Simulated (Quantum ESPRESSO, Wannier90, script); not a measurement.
# LiVO2: a test of exchange couplings that could not be completed, part 2 of 2

Aim: exchange couplings of LiVO2 from a Wannier model, and a test of them on the energies of other orders.

Quantum ESPRESSO, Wannier90 and TB2J; PBE with U = 3.2 eV on V, plane waves, collinear spins.

So far. Step 2 (Self-consistent run): The run ends ferromagnetic, in the typed pattern.

## (8) Order ferro +

Level of this step: PBE+U plane-wave DFT, collinear spins, PseudoDojo norm-conserving scalar-relativistic potentials (Quantum ESPRESSO).

order.in

```
&control
  calculation = 'scf', prefix = 'w', outdir = './tmp', pseudo_dir = './pseudo'
/
&system
  ibrav = 0, nat = 4, ntyp = 3
  ecutwfc = 57
  occupations = 'smearing', smearing = 'gauss', degauss = 0.009996
  nspin = 2
  starting_magnetization(2) = 0.231
/
&electrons
  conv_thr = 1e-07, mixing_beta = 0.25, mixing_mode = 'local-TF', electron_maxstep = 100
/
CELL_PARAMETERS angstrom
 1.41865000 0.81905796 4.92446667
 -1.41865000 0.81905796 4.92446667
 0.00000000 -1.63811592 4.92446667
ATOMIC_SPECIES
 Li 1.0 Li.upf
 V 1.0 V.upf
 O 1.0 O.upf
ATOMIC_POSITIONS crystal
 Li 0.00000000 0.00000000 0.00000000
 V 0.50000000 0.50000000 0.50000000
 O 0.24180000 0.24180000 0.24180000
 O 0.75820000 0.75820000 0.75820000
K_POINTS automatic
 12 12 12 0 0 0
HUBBARD ortho-atomic
 U V-3d 3.2
```

Command:

```console
$ OMP_NUM_THREADS=1 mpirun -n 4 pw.x -nk 4 -in order.in > order.out
```

Output:

```text
[excerpt: banner, timings and solver notes left out]
[banner, memory and clock lines left out]
     bravais-lattice index     =            0
     lattice parameter (alat)  =       9.8073  a.u.
     unit-cell volume          =     231.6845 (a.u.)^3
     number of atoms/cell      =            4
     number of atomic types    =            3
     number of electrons       =        28.00
     number of Kohn-Sham states=           18
     kinetic-energy cutoff     =      57.0000  Ry
[...]
absolute magnetization    =     2.13 Bohr mag/cell
     iteration #100     ecut=    57.00 Ry     beta= 0.25
     total energy              =    -228.25313857 Ry
     estimated scf accuracy    <       0.00094126 Ry
     total magnetization       =     2.00 Bohr mag/cell
     absolute magnetization    =     2.07 Bohr mag/cell
     End of self-consistent calculation
     convergence NOT achieved after 100 iterations: stopping
     XML data file, charge density
                                        0.00s GPU  (   23566 calls)
     Hubbard U routines
     Hubbard U routines
```

It took 17 min on 4 MPI ranks of Arm Neoverse V1, shared host.

The run stopped without converging, so none of its numbers is a property of the system.

## (9) Order antiferro q=(1/2,1/2,1/2) +−

order.in

```
&control
  calculation = 'scf', prefix = 'w', outdir = './tmp', pseudo_dir = './pseudo'
/
&system
  ibrav = 0, nat = 8, ntyp = 4
  ecutwfc = 57
  occupations = 'smearing', smearing = 'gauss', degauss = 0.009996
  nspin = 2
  starting_magnetization(2) = 0.231
  starting_magnetization(3) = -0.231
/
&electrons
  conv_thr = 1e-07, mixing_beta = 0.25, mixing_mode = 'local-TF', electron_maxstep = 100
/
CELL_PARAMETERS angstrom
 2.83730000 1.63811592 9.84893333
 0.00000000 1.63811592 9.84893333
 1.41865000 -0.81905796 9.84893333
ATOMIC_SPECIES
 Li 1.0 Li.upf
 V1 1.0 V.upf
 V2 1.0 V.upf
 O 1.0 O.upf
ATOMIC_POSITIONS crystal
 Li 0.00000000 0.00000000 0.00000000
 Li 0.50000000 0.00000000 0.00000000
 V1 0.75000000 0.50000000 0.50000000
 V2 0.25000000 0.50000000 0.50000000
 O 0.87910000 0.24180000 0.24180000
 O 0.37910000 0.24180000 0.24180000
 O 0.62090000 0.75820000 0.75820000
 O 0.12090000 0.75820000 0.75820000
K_POINTS automatic
 12 12 12 0 0 0
HUBBARD ortho-atomic
 U V1-3d 3.2
 U V2-3d 3.2
```

Output:

```text
[excerpt: banner, timings and solver notes left out]
[banner, memory and clock lines left out]
     bravais-lattice index     =            0
     lattice parameter (alat)  =      19.6145  a.u.
     unit-cell volume          =     463.3690 (a.u.)^3
     number of atoms/cell      =            8
     number of atomic types    =            4
     number of electrons       =        56.00
     number of Kohn-Sham states=           34
     kinetic-energy cutoff     =      57.0000  Ry
[...]
total energy              =    -456.56950399 Ry
     estimated scf accuracy    <       0.00025418 Ry
     total magnetization       =    -0.00 Bohr mag/cell
     absolute magnetization    =     4.09 Bohr mag/cell
     iteration # 12     ecut=    57.00 Ry     beta= 0.25
     total energy              =    -456.56954987 Ry
     estimated scf accuracy    <       0.00000992 Ry
     total magnetization       =     0.00 Bohr mag/cell
     absolute magnetization    =     4.09 Bohr mag/cell
     iteration # 13     ecut=    57.00 Ry     beta= 0.25
     iteration # 13     ecut=    57.00 Ry     beta= 0.25
```

The job ended after 43 min (4 MPI ranks).

The run was cut off at its time limit.

## (10) Order antiferro q=(0,1/2,1/2) +−

order.in

```
&control
  calculation = 'scf', prefix = 'w', outdir = './tmp', pseudo_dir = './pseudo'
/
&system
  ibrav = 0, nat = 8, ntyp = 4
  ecutwfc = 57
  occupations = 'smearing', smearing = 'gauss', degauss = 0.009996
  nspin = 2
  starting_magnetization(2) = 0.231
  starting_magnetization(3) = -0.231
/
&electrons
  conv_thr = 1e-07, mixing_beta = 0.25, mixing_mode = 'local-TF', electron_maxstep = 100
/
CELL_PARAMETERS angstrom
 1.41865000 0.81905796 4.92446667
 -2.83730000 1.63811592 9.84893333
 -1.41865000 -0.81905796 9.84893333
ATOMIC_SPECIES
 Li 1.0 Li.upf
 V1 1.0 V.upf
 V2 1.0 V.upf
 O 1.0 O.upf
ATOMIC_POSITIONS crystal
 Li 0.00000000 0.00000000 0.00000000
 Li 0.00000000 0.50000000 0.00000000
 V1 0.50000000 0.00000000 0.50000000
 V2 0.50000000 0.50000000 0.50000000
 O 0.24180000 0.00000000 0.24180000
 O 0.24180000 0.50000000 0.24180000
 O 0.75820000 0.00000000 0.75820000
 O 0.75820000 0.50000000 0.75820000
K_POINTS automatic
 12 12 12 0 0 0
HUBBARD ortho-atomic
 U V1-3d 3.2
 U V2-3d 3.2
```

Output:

```text
[excerpt: banner, timings and solver notes left out]
[banner, memory and clock lines left out]
     bravais-lattice index     =            0
     lattice parameter (alat)  =       9.8073  a.u.
     unit-cell volume          =     463.3690 (a.u.)^3
     number of atoms/cell      =            8
     number of atomic types    =            4
     number of electrons       =        56.00
     number of Kohn-Sham states=           34
     kinetic-energy cutoff     =      57.0000  Ry
[...]
total energy              =    -456.55024761 Ry
     estimated scf accuracy    <       0.04800183 Ry
     total magnetization       =     0.00 Bohr mag/cell
     absolute magnetization    =     4.13 Bohr mag/cell
     iteration #  5     ecut=    57.00 Ry     beta= 0.25
     total energy              =    -456.56672366 Ry
     estimated scf accuracy    <       0.03603637 Ry
     total magnetization       =     0.00 Bohr mag/cell
     absolute magnetization    =     4.08 Bohr mag/cell
     iteration #  6     ecut=    57.00 Ry     beta= 0.25
     iteration #  6     ecut=    57.00 Ry     beta= 0.25
```

Wall time 26 min (4 MPI ranks).

The run was cut off at its time limit.

## (11) Results

| Quantity | Value |
| --- | --- |
| test of the couplings | not completed |

Fewer than two orders converged with their typed signs and full moments, so there is no difference of energies to predict.

[Logs and program files are shortened in this print: banners, set-up blocks, solver, clock and traceback lines can be left out without a mark of their own.]

[Logs are printed without paths, hosts, clocks, repeated set-up lines and the standing remarks that a program may print on its own settings, such as how far it seeks lower states.]

[Hosts, paths, dates, database ids (printed as entryN), source tags and the programs' standing remarks are cut or masked in the printed files.]

[Where a cell is said to come from a database of computed structures, the database is the Materials Project.]

[Lattice constants of own cells that a recipe calls measured were typed without a cited source.]

[This study's Quantum ESPRESSO runs used version 7.5.]
